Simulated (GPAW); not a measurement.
## Cost against accuracy in the optics of CoSi2

How far do the settings move the optical read-outs of CoSi2? The cell comes from an older database entry, whose edges can differ from later determinations, mostly by under a per cent.

Program: GPAW 26.7.0. Level of theory: DFT, PBE, plane-wave PAW (GPAW data sets), scalar-relativistic, RPA, optical limit. Results are calculated unless marked as measured.

Report form: the programs' logs are mostly left out.

The database entry behind the starting cell differs from later determinations by our own check (0.1 to 0.3 % short, probably kX units), so it need not match the best structure at ambient conditions.

### Step 1. The structure

It takes space group Fm-3m (No. 225, cubic). The conventional cell has a = 5.356 Å, b = 5.356 Å, c = 5.356 Å, α = 90.00°, β = 90.00°, γ = 90.00°. Nearest to Co lie 8 Si at 2.32 Å. Nearest to Si lie 4 Co at 2.32 Å. Farther neighbours are not listed.

### Step 2. Ground state

The self-consistent density comes first; it also tells whether there is a gap, which decides the occupations and the need for a Drude term.

This step: DFT, PBE, plane-wave PAW (GPAW data sets), scalar-relativistic, ground state (GPAW 26.7.0).

Input file gs.py:

```python
from ase import Atoms
from ase.dft.bandgap import bandgap
from gpaw import GPAW, PW, FermiDirac

atoms = Atoms(['Co', 'Si', 'Si'],
              cell=[[0.000000000000, 2.678000000000, 2.678000000000],
                    [2.678000000000, 0.000000000000, 2.678000000000],
                    [2.678000000000, 2.678000000000, 0.000000000000]],
              scaled_positions=[[0.000000000000, 0.000000000000, 0.000000000000],
                                [0.750000000000, 0.750000000000, 0.750000000000],
                                [0.250000000000, 0.250000000000, 0.250000000000]],
              pbc=[True, True, True])
atoms.set_initial_magnetic_moments([2.0, 0.0, 0.0])
atoms.calc = GPAW(mode=PW(500), xc='PBE', kpts={'size': (7, 7, 7), 'gamma': True},
                  occupations=FermiDirac(0.05), maxiter=150, txt='gs.txt')
print('energy (eV)', atoms.get_potential_energy())
print('Fermi level (eV)', atoms.calc.get_fermi_level())
print('valence electrons', atoms.calc.get_number_of_electrons())
print('gap (eV)', bandgap(atoms.calc, output=None)[0])
print('direct gap (eV)', bandgap(atoms.calc, direct=True, output=None)[0])
print('moments', atoms.get_magnetic_moments().round(3).tolist())
atoms.calc.write('gs.gpw')
```

Launch:

```
> OMP_NUM_THREADS=1 python gs.py
```

Elapsed: 14 s, on 1 thread of Arm Neoverse V1, shared host; peak memory 0.15 GiB.

Read-outs, printed or worked out from the files:

| Property | Result |
| --- | --- |
| energy | -20.36 eV |
| Fermi energy | 9.680 eV |
| electrons | 17 |

There are states at the Fermi level within the smearing, so the occupations stay smeared and the carriers get a Drude term.

### Step 3. Bands for the response

At the fixed density, many empty bands are solved on the mesh of the response, since the spectrum sums over them.

This step: DFT, PBE, plane-wave PAW (GPAW data sets), scalar-relativistic, bands at fixed density (GPAW 26.7.0).

Input file nscf.py:

```python
from ase.dft.bandgap import bandgap
from gpaw import GPAW, FermiDirac

calc = GPAW('gs.gpw').fixed_density(kpts={'size': (16, 16, 16), 'gamma': True}, nbands=36, convergence={'bands': 30},
                                    occupations=FermiDirac(0.05), txt='nscf.txt')
print('gap (eV)', bandgap(calc, output=None)[0])
print('direct gap (eV)', bandgap(calc, direct=True, output=None)[0])
print('top band over the Fermi level (eV)', min(calc.get_eigenvalues(kpt=k)[29] for k in range(len(calc.get_ibz_k_points()))) - calc.get_fermi_level())
calc.write('full.gpw', mode='all')
```

Launch:

```
> OMP_NUM_THREADS=1 python nscf.py
```

The job ended after 8.7 min (1 thread; peak memory 0.35 GiB).

### Step 4. Dielectric function, RPA

Local fields let the induced charge screen the field inside the cell, which as a rule lowers ε, most along directions where the density is uneven.

This step: DFT, PBE, plane-wave PAW (GPAW data sets), scalar-relativistic, RPA, optical limit (GPAW 26.7.0).

Input file df.py:

```python
from gpaw.response.df import DielectricFunction

df = DielectricFunction('full.gpw', frequencies={'type': 'nonlinear', 'domega0': 0.03, 'omega2': 8},
                        ecut=30,
                        eta=0.1,
                        nbands=30,
                        rate=0.03,
                        txt='df.txt')
for direction in ['x']:
    df.get_dielectric_function(xc='RPA', direction=direction, filename=f'df_{direction}.csv')
```

Launch:

```
> OMP_NUM_THREADS=1 python df.py
```

Elapsed: 29 s, on 1 thread; peak memory 0.25 GiB.

Numbers from this step:

```
main peak of the optical conductivity above 1 eV, first axis : 6.008 eV
centre of weight of the strongest loss peak in the window    : 20.29 eV
```

Im ε, E ∥ x against photon energy; read off at these points:

photon energy (eV), Im ε, E ∥ x and a bar:
```
     0.50         48 ##############################
     1.00          9 ######
     1.50          5 ###
     2.00          7 ####
     2.50         10 ######
     2.94         14 #########
     3.00         14 #########
     3.50          9 #####
     4.00         10 ######
     4.16         12 #######
     4.50         10 ######
     5.00         11 #######
     5.42         19 ############
     5.50         19 ###########
     6.00         18 ###########
     6.50         10 ######
     7.00          8 #####
     7.50          6 ####
     8.00          5 ###
     8.50          4 ##
     9.00          3 ##
     9.50          2 #
    10.00          2 #
    10.50          2 #
    11.00          2 #
    11.50          2 #
    12.00          1 #
    12.50          1 #
    13.00          1 
    13.50          1 
    14.00          1 
    14.50          1 
    15.00          1 
    15.50          0 
    16.00          0 
    16.50          0 
    17.00          0 
    17.50          0 
    18.00          0 
    18.50          0 
    19.00          0 
    19.50          0 
    20.00          0 
    20.50          0 
    21.00          0 
    21.50          0 
    22.00          0 
    22.50          0 
    23.00          0 
    23.50          0 
    24.00          0 
    24.50          0 
    25.00          0 
    25.50          0 
    26.00          0
```

The most distinct maxima of the Im ε, E ∥ x lie at 2.9, 4.2 and 5.4 eV, the highest at 5.42 eV. 

### Step 5. Tetrahedron sum

Another way to do the sum over the zone.

Edit df.py of step 4 so:

```diff
@@ -6,2 +6,3 @@
                         nbands=30,
+                        integrationmode='tetrahedron integration',
                         rate=0.03,
```

Launch:

```
> OMP_NUM_THREADS=1 python df.py
```

Elapsed: 39 s, on 1 thread; peak memory 0.26 GiB.

This step gave:

* main peak of the optical conductivity above 1 eV, first axis: 5.406 eV
* centre of weight of the strongest loss peak in the window: 20.44 eV

The tetrahedron sum gives smoother curves; where it departs from the point sum, at least one of the two isn't converged on this mesh.

The Im ε has structure finer than the step of the table below, so its rows give means over 1 eV, whole bins alone (the curve runs from 0.305 to 26.3 eV). Peaks (eV: height): base run 2.9: 14.5, 4.2: 12.1, 5.4: 19.4; tetrahedron sum 2.9: 14.5, 5.4: 19.7.

The runs together. Table of Im ε by photon energy; means over each step:

```
photon energy (eV)  base run  tetrahedron sum
                 1      14.6             19.6
                 2      6.42             6.43
                 3      12.1             12.0
                 4      10.3             10.1
                 5      13.2             13.2
                 6      15.5             15.3
                 7      7.91             8.13
                 8      5.03             5.25
                 9      3.15             3.22
                10      2.14             2.15
                11      1.68             1.69
                12      1.17             1.21
                13     0.839            0.812
                14     0.634            0.651
                15     0.524            0.530
                16     0.443            0.451
                17     0.366            0.358
                18     0.280            0.285
                19     0.281            0.275
                20     0.245            0.242
                21     0.215            0.216
                22     0.202            0.203
                23     0.173            0.172
                24     0.155            0.156
                25     0.141            0.141
```

The conductivity's main peak above 1 eV, at 6.01 eV before, now lies at 5.41 eV and the centre of weight of the strongest loss peak goes from 20.3 to 20.4 eV, at about the same cost with the bands' step included (this step alone took 39 s, against 29 s).

### Step 6. Local-field cutoff, 20 eV

Local fields come from the short-wavelength part of the response; the cutoff sets how many plane waves describe it.

Input file df.py:

```python
from gpaw.response.df import DielectricFunction

df = DielectricFunction('full.gpw', frequencies={'type': 'nonlinear', 'domega0': 0.03, 'omega2': 8},
                        ecut=20,
                        eta=0.1,
                        nbands=30,
                        rate=0.03,
                        txt='df.txt')
for direction in ['x']:
    df.get_dielectric_function(xc='RPA', direction=direction, filename=f'df_{direction}.csv')
```

Launch:

```
> OMP_NUM_THREADS=1 python df.py
```

The job ended after 30 s (1 thread; peak memory 0.25 GiB).

Read-outs, printed or worked out from the files:

| Quantity | Value |
| --- | --- |
| centre of weight of the strongest loss peak in the window | 20.14 eV |

The local-field cutoff is low, so local fields may not be converged.

The Im ε has structure finer than the step of the table below, so its rows give means over 1 eV, whole bins alone (the curve runs from 0.305 to 26.3 eV). Peaks (eV: height): base run 2.9: 14.5, 4.2: 12.1, 5.4: 19.4; local-field cutoff, 20 eV 2.9: 14.5, 4.2: 12.1, 5.4: 19.6.

The runs together. Table of Im ε by photon energy; means over each step:

```
photon energy (eV)  base run  local-field cutoff, 20 eV
                 1      14.6                       14.6
                 2      6.42                       6.44
                 3      12.1                       12.1
                 4      10.3                       10.3
                 5      13.2                       13.4
                 6      15.5                       15.2
                 7      7.91                       7.97
                 8      5.03                       5.11
                 9      3.15                       3.19
                10      2.14                       2.16
                11      1.68                       1.69
                12      1.17                       1.18
                13     0.839                      0.847
                14     0.634                      0.626
                15     0.524                      0.511
                16     0.443                      0.430
                17     0.366                      0.360
                18     0.280                      0.274
                19     0.281                      0.270
                20     0.245                      0.224
                21     0.215                      0.216
                22     0.202                      0.208
                23     0.173                      0.177
                24     0.155                      0.159
                25     0.141                      0.144
```

The conductivity's main peak above 1 eV, at 6.01 eV before, now lies at 5.41 eV and the centre of weight of the strongest loss peak goes from 20.3 to 20.1 eV, at about the same cost with the bands' step included (this step alone took 30 s, against 29 s).

### Step 7. Runs side by side

Times include the step that made the bands; memory is that of the last step alone.

Times are for 1 thread of Arm Neoverse V1, shared host. The series side by side:

```
no.                        run  main peak of the optical conductivity above 1 eV, first axis (eV)  centre of weight of the strongest loss peak in the window (eV)     time  memory (GiB)
  1   dielectric function, RPA                                                              6.008                                                           20.29  9.2 min          0.25
  2            tetrahedron sum                                                              5.406                                                           20.44  9.4 min          0.26
  3  local-field cutoff, 20 eV                                                              5.406                                                           20.14  9.2 min          0.25
```

### Step 8. What came out

| Item | Value |
| --- | --- |
| main peak of the optical conductivity above 1 eV, first axis | 6.01 eV |
| centre of weight of the strongest loss peak in the window, first axis | 20.3 eV |

The centre of weight of the loss peak changes by under 1 % in “local-field cutoff, 20 eV” and “tetrahedron sum”. The carriers' damping of 0.03 eV is typed, not computed; it shapes the response at the lowest energies. The magnetic state comes from one start and need not be the lowest. The sum runs over mesh points, so small or evenly spaced maxima can still be ripples of the mesh. The curves end at 26 eV, about where the summed bands run out. In this version of GPAW the matrix elements of the optical limit are incomplete, which can lower ε − 1 by up to a tenth where first-row anions or d states rule, and shift it by more in d metals. GPAW's carrier term has the form −ωp²/(ω + i·rate)², which damps like twice the rate and fails at low energy, so the curves leave the lowest energies out.

[Machine, clock and banner lines and Python warnings are left out of the logs.]

[Logs are printed without paths, hosts, clocks, repeated set-up lines and the standing remarks that a program may print on its own settings, such as how far it seeks lower states.]

[Hosts, paths, dates, database ids (printed as entryN), source tags and the programs' standing remarks are cut or masked in the printed files.]
